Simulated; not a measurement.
# The false plateau in GW convergence: Bi2Te3 (Tellurobismuthite)

Can the band sum of G0W0 be converged at a fixed screening cutoff? A test on Bi2Te3 (Tellurobismuthite).

Main program and level: unnamed code; G0W0 on PBE, plane waves, PAW; PAW set soft_1.

## 1. The structure

Symmetry: R-3m, No. 166, trigonal system. The conventional cell has a = 4.386 Å, b = 4.386 Å, c = 30.497 Å, α = 90.00°, β = 90.00°, γ = 120.00°. Bi has 6 Te at 3.07 to 3.25 Å nearest. Nearest to Te lie 6 Bi at 3.25 Å. Nearest to Te lie 3 Bi at 3.07 Å. Farther neighbours and most contacts between anions are not listed.

The cell and positions come from the Crystallography Open Database and are kept as given unless a step says otherwise. Spin-orbit coupling is left out unless a step names it.

## 2. 135 empty bands, screening to 50 eV

Now the one-shot GW correction: screening in the RPA, then the self-energy of the levels asked for. This step takes PAW set soft_1 files.

The input, input.yaml:

```yaml
crystal:
  lattice:
    - [2.193, 1.2661291403, 10.1656666667]
    - [-2.193, 1.2661291403, 10.1656666667]
    - [0.0, -2.5322582807, 10.1656666667]
  atoms:
    - { symbol: Bi, position: [0.4, 0.4, 0.4] }
    - { symbol: Bi, position: [0.6, 0.6, 0.6] }
    - { symbol: Te, position: [0.0, 0.0, 0.0] }
    - { symbol: Te, position: [0.2095, 0.2095, 0.2095] }
    - { symbol: Te, position: [0.7905, 0.7905, 0.7905] }
kpoints:
  mp_grid: { grid: [4, 4, 4] }
hamiltonian:
  xc: pbe
  pseudopotentials: { kind: paw, paw: { folder: soft_1 } }
scf:
  occupations: { method: fixed }
gw:
  n_empty_bands: 135
  ecut_chi: 50
  qp_bands: [v2, c2]
  qp_kpoints: band_edges
  screening: { model: contour_deformation }
```

Launch:

```console
dft run input.yaml --threads 2 --pin off --max-ram 92160MiB --backend cuda --events-out ev --progress --plain --runs-dir out --devices 1 --max-vram 13GiB
```

Numbers of over 12 decimals in the logs are rounded to 6 here.

The log of the run:

```text
GPUs: using 1 of 1 available (devices: 1).
Engine: dft, x86_64-unknown-linux-gnu
Pseudopotentials: kind: paw
Pseudopotential: Bi, paw, valence charge 15, recommended cutoff 420 eV (normal), soft_1/Bi.paw
Pseudopotential: Te, paw, valence charge 16, recommended cutoff 420 eV (normal), soft_1/Te.paw
Functional definition: PBE
  parameter kappa = 0.804
  parameter beta = 0.066725
  exchange = pbe_x(kappa = kappa, mu = beta*pi^2/3)
  correlation = pbe_c(beta = beta)
device memory: the entry about to start is reckoned to put 3.6 GiB on a device that reports 43.2 GiB free (of which the cap on the GPU budget leaves the run 13.0 GiB)
GPU FFT provider: cuFFT
GPU libraries: cuBLAS 13.8.2, cuFFT 12.4.0, cuSOLVER 12.3.4
Crystal: 5 atoms, lattice volume = 169.357 Å³
Basis set: ecut = 420 eV, 3345 PW (Γ)
Bands: 47, of which v1, the nominal top of the filled ones, is band 39 counted from 1 (38 counted from 0)
Symmetry: 12 space group operations
Space group: R-3m (ITA 166), of the structure as read, at distance tolerance 5.5e-5 Å
k-points: 13 of 64
Non-local potential: Bi, projectors of the file, l = 0: 2, l = 1: 2, l = 2: 2, l = 3: 1
Non-local potential: Te, projectors of the file, l = 0: 2, l = 1: 2, l = 2: 2, l = 3: 1
PAW form: soft (Blöchl's): semilocal exchange-correlation on the pseudo side does not see the compensation charge
PAW one-centre angular grid: Bi, 590 points (default); XC on 64 Gauss nodes
PAW one-centre angular grid: Te, 590 points (default); XC on 64 Gauss nodes
Initial density: superposition of atomic densities (chi_scale 0.1, normalization cell, long waves kept (reshape's long-wave potential 0.06 eV rms))
Initial wavefunctions: pseudopotential atomic-orbital guess
GPU buffer pool allocated for 373248 grid points (all kernels)
GPU transforms: local potential and band sums: pruned to the plane-wave sphere, on 72×72×72
Functional: x = pbe(κ = 0.804, μ = 0.219515), c = pbe(β = 0.066725)
SCF iter   1: F=—  HF=-45739.874483 eV  |F-HF|=—  |Δ(HF+E_count)|=         —  Δρ=1.54e-2  dr2=6.64e-1  ethr=3.10e-3  ⟨swp⟩=5.0  Hψ=2043  notcnv=0  defer=69
preconditioner: auto → Resta (q_TF=auto, 2.398 Å⁻¹)  ε∞=4.2  [insulator: Δε(μ)=0.339 eV  Ē_g=8.486 eV  n_scr=42 (ndim 8)  ℏωp=15.1 eV  f_vac=0.006  ε∞_Penn≈4.2]
SCF iter   2: F=—  HF=-45739.777419 eV  |F-HF|=—  |Δ(HF+E_count)|=   9.71e-2  Δρ=8.41e-3  dr2=1.54e-1  ethr=8.52e-4  ⟨swp⟩=2.5  Hψ=755  notcnv=0  defer=73
SCF iter   3: F=—  HF=-45739.766654 eV  |F-HF|=—  |Δ(HF+E_count)|=   1.08e-2  Δρ=1.92e-3  dr2=9.87e-3  ethr=1.97e-4  ⟨swp⟩=3.0  Hψ=768  notcnv=0  defer=75
SCF iter   4: F=—  HF=-45739.768876 eV  |F-HF|=—  |Δ(HF+E_count)|=   2.22e-3  Δρ=8.87e-4  dr2=9.97e-3  ethr=1.27e-5  ⟨swp⟩=3.0  Hψ=976  notcnv=0  defer=75
SCF iter   5: F=—  HF=-45739.768169 eV  |F-HF|=—  |Δ(HF+E_count)|=   7.07e-4  Δρ=2.18e-4  dr2=1.45e-4  ethr=1.27e-5  ⟨swp⟩=3.0  Hψ=683  notcnv=0  defer=75
SCF iter   6: F=—  HF=-45739.768268 eV  |F-HF|=—  |Δ(HF+E_count)|=   9.95e-5  Δρ=8.25e-5  dr2=1.84e-5  ethr=1.86e-7  ⟨swp⟩=2.0  Hψ=720  notcnv=0  defer=75
SCF iter   7: F=—  HF=-45739.768293 eV  |F-HF|=—  |Δ(HF+E_count)|=   2.47e-5  Δρ=2.06e-5  dr2=9.90e-7  ethr=2.35e-8  ⟨swp⟩=2.0  Hψ=793  notcnv=0  defer=55
SCF iter   8: F=-45739.768295 eV  HF=-45739.768295 eV  |F-HF|=7.74e-8  |Δ(HF+E_count)|=   1.69e-6  Δρ=5.78e-6  dr2=7.98e-8  ethr=1.28e-10  ⟨swp⟩=12.1  Hψ=3287  notcnv=0
SCF 1 converged in 8 iterations: F = -45739.768295 eV  dr2 = 7.98e-8
[...]
device memory: the entry about to start is reckoned to put 4.2 GiB (of the 4.3 GiB reckoned in all, the device holds 0.1 GiB already) on a device that reports 37.7 GiB free (of which the cap on the GPU budget leaves the run 13.0 GiB)
NSCF: frozen V_eff on 13 k-points
[...]
device memory: the entry about to start is reckoned to put 2.9 GiB on a device that reports 35.5 GiB free (of which the cap on the GPU budget leaves the run 13.0 GiB)
[...]
NSCF: frozen V_eff on 1 k-points
device memory: the entry about to start is reckoned to put 1.4 GiB on a device that reports 33.8 GiB free (of which the cap on the GPU budget leaves the run 13.0 GiB)
NSCF: frozen V_eff on 1 k-points
SCF converged after 8 iterations
Free energy (F): -45739.768295 eV
Harris-Foulkes:  -45739.768295 eV  (|F-HF|=7.74e-8)
Internal energy: -45739.768295 eV  (E = F + TS)
E sigma→0 (E₀):  -45739.768295 eV
Fermi energy:    9.316916 eV
--- Per-component energies (eV) ---
  E_band       = -990.747338
  E_kinetic    = 1020.882691
  E_local      = -7563.862564  (includes V_loc(G=0)·N_el)
  E_nonlocal   = 1014.231012
  E_hartree    = 3438.810607
  E_xc         = -671.627250
  E_vxc        = -568.814340  (∫ρ·V_xc dr)
  E_paw        = -35336.179786  (= ΣΔE_a)
  E_vpaw       = -1770.800430  (= ΣTr[D̂ρ^β])
  E_aug_tail   = 0.000666  (compensation charges beyond the density's cutoff)
  E_ewald      = -7642.023672
  E_smearing   = -0.000000  (= −TS)
  E_closure    = -0.000000  (closes the sum)
  Σ components = -45739.768295   (vs F -45739.768295, Δ=0.00e0)
--- Band table (eV; the first three rows and the last of 13) ---
  k-point 0: bands = [... 35 lower, 7.6126, 8.4550, 8.4550, 9.3169, 9.6167, 9.9727, 9.9727, 11.2924, ... 4 higher]
  k-point 1: bands = [... 35 lower, 7.2963, 8.3398, 8.4425, 8.7022, 10.3398, 10.7489, 10.7844, 11.8358, ... 4 higher]
  k-point 2: bands = [... 35 lower, 6.4119, 6.9060, 8.4054, 8.8091, 9.8993, 10.3783, 12.0689, 12.1063, ... 4 higher]
  k-point 12: bands = [... 35 lower, 7.9080, 8.1646, 8.1646, 8.8790, 10.1642, 10.4551, 10.4551, 10.9663, ... 4 higher]
--- G₀W₀: contour deformation, 8 samples at zero and on the imaginary axis and 1 off it, 64 q-points, 135 empty bands' worth ---
  eigenvalues of the whole cell's RPA ε∞ on this k-mesh (on a slab, of 1 + 4πα/V) = 47.2470, 47.2470, 53.8057; static W/v taken at q = 0 is 0.022313
  gw.qp_kpoints: band_edges: 8 of 13 stored k-points solved, in 1 pass; an edge of the gap read off the rows below is read off those points alone
    valence top: of the k-points left out ik 1 came nearest to being solved in a further pass, in band 39 (counted from 1, as in the quasiparticle table): it holds the edge there only if its correction is more favourable than any solved in that band by at least 0.615 eV; those differ by 0.133 eV
    conduction bottom: of the k-points left out ik 1 came nearest to being solved in a further pass, in band 40 (counted from 1, as in the quasiparticle table): it holds the edge there only if its correction is more favourable than any solved in that band by at least 0.678 eV; those differ by 0.093 eV
  `?` marks the rows in doubt; gw_qp.tsv's column doubts and the gw_qp event give each row's grounds
    ik  band        ε_KS         Σx   Σc(E_QP)       V_xc       Z   E_QP_lin       E_QP  E_QP is
     0    38      8.4550   -15.3287     1.5083   -13.8791  0.7433     8.5137     8.5136  root
     0    39      9.3169   -14.6089     0.4790   -14.3351  0.7572     9.5219     9.5222  root
     0    40      9.6167   -10.0407    -2.4892   -12.8400  0.7729     9.9298     9.9268  root
     0    41      9.9727   -10.0287    -2.5543   -12.8814  0.7621    10.2615    10.2712  root ?
     2    38      8.4054   -15.2978     1.5030   -13.8482  0.7430     8.4587     8.4588  root
     2    39      8.8091   -14.7722     0.8714   -14.0387  0.7542     8.9468     8.9469  root
     2    40      9.8993    -9.8149    -2.6075   -12.7275  0.7715    10.2047    10.2045  root
     2    41     10.3783    -9.9731    -2.6388   -12.9154  0.7607    10.6808    10.6820  root
     5    38      7.5400   -14.3979     1.5850   -12.8404  0.7392     7.5674     7.5675  root
     5    39      8.8411   -15.2373     1.0816   -14.2979  0.7526     8.9832     8.9833  root
     5    40     10.4699   -10.2078    -2.7597   -13.3253  0.7619    10.8347    10.8277  root
     5    41     11.6112   -10.7155    -3.1331   -14.2608  0.7403    12.0337    12.0234  root
     6    38      7.7717   -15.1170     1.8993   -13.2276  0.7183     7.7817     7.7817  root
     6    39      8.3608   -14.8934     1.2336   -13.7321  0.7471     8.4329     8.4330  root
     6    40     10.1756    -9.5236    -2.6038   -12.3923  0.7698    10.4386    10.4406  root
[...]
11    41     10.4973    -9.8877    -2.6807   -12.8780  0.7638    10.8104    10.8070  root
    12    38      8.1646   -15.2925     1.7099   -13.6259  0.7321     8.2079     8.2079  root
    12    39      8.8790   -14.5539     0.7244   -14.0207  0.7522     9.0695     9.0702  root
    12    40     10.1642   -10.2117    -2.7054   -13.2288  0.7530    10.4809    10.4758  root
    12    41     10.4551   -10.2371    -2.7781   -13.3324  0.7473    10.7767    10.7722  root
```

It took 34 s on 1 × NVIDIA H100 80GB HBM3 (shared by 6 runs) with 2 threads of AMD EPYC 7R13 (Zen 3), shared host; peak memory 1.3 GiB.

Reading the cycles: dr2 is the Hartree energy of the density residual (eV), the measure of convergence; HF is the Harris–Foulkes estimate of the energy, which meets the free energy F at convergence.

This step gave:

```yaml
bands_summed: 174
rpa_eps_infinity_on_this_mesh_eigenvalues: 47.25, 47.25, 53.81
plane_waves_in_the_screening_matrix: 143
q_points_in_the_mesh: 64
g0w0_gap_on_the_mesh: 0.4046 eV
k_of_the_valence_top: 0, 0, 0
k_of_the_conduction_bottom: 0, 0, 0
starting_gap_on_the_mesh: 0.2997 eV
z_at_the_valence_top: 0.7572
z_at_the_conduction_bottom: 0.7729
least_direct_g0w0_gap_on_the_computed_points: 0.4046 eV
```

The gap on the mesh goes from 0.30 eV to 0.40 eV, a correction of +0.10 eV. Between the two edge states, bare exchange in place of the xc potential would open the gap by 3.07 eV, and correlation takes back 2.97 eV.

## 3. 706 empty bands, screening to 50 eV

Changes to input.yaml since step 2:

```diff
@@ -19,3 +19,3 @@
 gw:
-  n_empty_bands: 135
+  n_empty_bands: 706
   ecut_chi: 50
```

The log of the run:

```text
GPUs: using 1 of 1 available (devices: 1).
[...]
GPU FFT provider: cuFFT
GPU libraries: cuBLAS 13.8.2, cuFFT 12.4.0, cuSOLVER 12.3.4
Crystal: 5 atoms, lattice volume = 169.357 Å³
Basis set: ecut = 420 eV, 3345 PW (Γ)
Bands: 47, of which v1, the nominal top of the filled ones, is band 39 counted from 1 (38 counted from 0)
Symmetry: 12 space group operations
[...]
k-points: 13 of 64
[...]
2    41     10.3783    -9.9731    -2.8985   -12.9154  0.7599    10.4222    10.4222  root
[...]
12    38      8.1646   -15.2925     1.4859   -13.6259  0.7319     7.9834     7.9839  root
    12    39      8.8790   -14.5539     0.4797   -14.0207  0.7519     8.8255     8.8256  root
    12    40     10.1642   -10.2117    -2.9572   -13.2288  0.7530    10.2244    10.2240  root
    12    41     10.4551   -10.2371    -3.0339   -13.3324  0.7477    10.5163    10.5165  root
[key lines of the parts left out:]
SCF converged after 8 iterations
Free energy (F): -45739.768295 eV
Fermi energy:    9.316916 eV
```

The job ended after 44 s (1 × NVIDIA H100 80GB HBM3 (shared by 6 runs) with 2 threads; peak memory 2 GiB).

Numbers from this step:

* bands summed: 745
* RPA ε∞ on this mesh (eigenvalues): 47.35, 47.35, 53.91
* plane waves in the screening matrix: 143
* G0W0 gap on the mesh: 0.4075 eV
* k of the valence top: 0, 0, 0
* k of the conduction bottom: 0, 0, 0
* starting gap on the mesh: 0.2997 eV
* least direct G0W0 gap on the computed points: 0.4075 eV

Against the run with 4×4×4 mesh, 135 empty bands, screening to 50 eV, PAW set soft_1 files, the gap moves by +0.003 eV.

## 4. 384 empty bands, screening to 100 eV

Another rung: the empty bands reach about as high as the screening cutoff, so the two stay in balance.

Changes to input.yaml since step 3:

```diff
@@ -19,4 +19,4 @@
 gw:
-  n_empty_bands: 706
-  ecut_chi: 50
+  n_empty_bands: 384
+  ecut_chi: 100
   qp_bands: [v2, c2]
```

The log of the run:

```text
GPUs: using 1 of 1 available (devices: 1).
[...]
GPU FFT provider: cuFFT
GPU libraries: cuBLAS 13.8.2, cuFFT 12.4.0, cuSOLVER 12.3.4
Crystal: 5 atoms, lattice volume = 169.357 Å³
Basis set: ecut = 420 eV, 3345 PW (Γ)
Bands: 47, of which v1, the nominal top of the filled ones, is band 39 counted from 1 (38 counted from 0)
Symmetry: 12 space group operations
[...]
k-points: 13 of 64
[...]
2    41     10.3783    -9.9731    -2.9814   -12.9154  0.7575    10.3392    10.3393  root
[...]
12    38      8.1646   -15.2925     1.3537   -13.6259  0.7284     7.8438     7.8517  root
    12    39      8.8790   -14.5539     0.3352   -14.0207  0.7489     8.6808     8.6811  root
    12    40     10.1642   -10.2117    -3.0620   -13.2288  0.7501    10.1193    10.1192  root
    12    41     10.4551   -10.2371    -3.1313   -13.3324  0.7446    10.4188    10.4190  root
[key lines of the parts left out:]
SCF converged after 8 iterations
Free energy (F): -45739.768295 eV
Fermi energy:    9.316916 eV
```

Run time: 56 s. Hardware: 1 × NVIDIA H100 80GB HBM3 (shared by 6 runs) with 2 threads; peak memory 1.8 GiB.

The G0W0 gap on the mesh is 0.477 eV.

## 5. 1998 empty bands, screening to 100 eV

Changes to input.yaml since step 4:

```diff
@@ -19,3 +19,3 @@
 gw:
-  n_empty_bands: 384
+  n_empty_bands: 1998
   ecut_chi: 100
```

The log of the run:

```text
GPUs: using 1 of 1 available (devices: 1).
[...]
GPU FFT provider: cuFFT
GPU libraries: cuBLAS 13.8.2, cuFFT 12.4.0, cuSOLVER 12.3.4
Crystal: 5 atoms, lattice volume = 169.357 Å³
Basis set: ecut = 420 eV, 3345 PW (Γ)
Bands: 47, of which v1, the nominal top of the filled ones, is band 39 counted from 1 (38 counted from 0)
Symmetry: 12 space group operations
[...]
k-points: 13 of 64
[...]
2    41     10.3783    -9.9731    -3.0925   -12.9154  0.7576    10.2285    10.2281  root
[...]
12    38      8.1646   -15.2925     1.2515   -13.6259  0.7282     7.7391     7.7494  root
    12    39      8.8790   -14.5539     0.2172   -14.0207  0.7486     8.5561     8.5631  root
    12    40     10.1642   -10.2117    -3.1824   -13.2288  0.7498     9.9994     9.9989  root
    12    41     10.4551   -10.2371    -3.2461   -13.3324  0.7445    10.3045    10.3042  root
[key lines of the parts left out:]
SCF converged after 8 iterations
Free energy (F): -45739.768295 eV
Fermi energy:    9.316916 eV
```

It took 8.2 min on 1 × NVIDIA H100 80GB HBM3 (shared by 6 runs) with 2 threads; peak memory 5.2 GiB.

The G0W0 gap on the mesh is 0.482 eV.

## 6. 135 empty bands, screening to 150 eV

Changes to input.yaml since step 5:

```diff
@@ -19,4 +19,4 @@
 gw:
-  n_empty_bands: 1998
-  ecut_chi: 100
+  n_empty_bands: 135
+  ecut_chi: 150
   qp_bands: [v2, c2]
```

The log of the run:

```text
GPUs: using 1 of 1 available (devices: 1).
[...]
GPU FFT provider: cuFFT
GPU libraries: cuBLAS 13.8.2, cuFFT 12.4.0, cuSOLVER 12.3.4
Crystal: 5 atoms, lattice volume = 169.357 Å³
Basis set: ecut = 420 eV, 3345 PW (Γ)
Bands: 47, of which v1, the nominal top of the filled ones, is band 39 counted from 1 (38 counted from 0)
Symmetry: 12 space group operations
[...]
k-points: 13 of 64
[...]
11    41     10.4973    -9.8877    -2.6953   -12.8780  0.7619    10.7832    10.7924  root ?
    12    38      8.1646   -15.2925     1.6512   -13.6259  0.7292     8.1491     8.1492  root
    12    39      8.8790   -14.5539     0.6537   -14.0207  0.7497     8.9992     8.9996  root
    12    40     10.1642   -10.2117    -2.7453   -13.2288  0.7507    10.4348    10.4359  root
    12    41     10.4551   -10.2371    -2.7989   -13.3324  0.7451    10.7421    10.7514  root ?
[key lines of the parts left out:]
SCF converged after 8 iterations
Free energy (F): -45739.768295 eV
Fermi energy:    9.316916 eV
```

The job ended after 39 s (1 × NVIDIA H100 80GB HBM3 (shared by 6 runs) with 2 threads; peak memory 2.2 GiB).

The G0W0 gap on the mesh is 0.466 eV.

## 7. 706 empty bands, screening to 150 eV

Changes to input.yaml since step 6:

```diff
@@ -19,3 +19,3 @@
 gw:
-  n_empty_bands: 135
+  n_empty_bands: 706
   ecut_chi: 150
```

The log of the run:

```text
GPUs: using 1 of 1 available (devices: 1).
[...]
GPU FFT provider: cuFFT
GPU libraries: cuBLAS 13.8.2, cuFFT 12.4.0, cuSOLVER 12.3.4
Crystal: 5 atoms, lattice volume = 169.357 Å³
Basis set: ecut = 420 eV, 3345 PW (Γ)
Bands: 47, of which v1, the nominal top of the filled ones, is band 39 counted from 1 (38 counted from 0)
Symmetry: 12 space group operations
[...]
k-points: 13 of 64
[...]
2    41     10.3783    -9.9731    -3.0988   -12.9154  0.7569    10.2223    10.2219  root
[...]
12    38      8.1646   -15.2925     1.2324   -13.6259  0.7279     7.7206     7.7304  root
    12    39      8.8790   -14.5539     0.2009   -14.0207  0.7482     8.5373     8.5466  root
    12    40     10.1642   -10.2117    -3.1941   -13.2288  0.7496     9.9877     9.9871  root
    12    41     10.4551   -10.2371    -3.2544   -13.3324  0.7444    10.2962    10.2960  root
[key lines of the parts left out:]
SCF converged after 8 iterations
Free energy (F): -45739.768295 eV
Fermi energy:    9.316916 eV
```

The job ended after 1.7 min (1 × NVIDIA H100 80GB HBM3 (shared by 6 runs) with 2 threads; peak memory 2.8 GiB).

The G0W0 gap on the mesh is 0.501 eV.

(Continued in part 2 of 2.)

[Paths, hosts, dates, memory and timing lines, banners, echoed tables and standing remarks are left out of the program output.]

[Logs are printed without paths, hosts, clocks, repeated set-up lines and the standing remarks that a program may print on its own settings, such as how far it seeks lower states.]

[Runs of the session that timed out or met a known fault of the program may be left out.]

[Cells called generated may have been cut or substituted from an entry of the Crystallography Open Database or the Materials Project.]

[Hosts, paths, dates, database ids (printed as entryN), source tags and the programs' standing remarks are cut or masked in the printed files.]
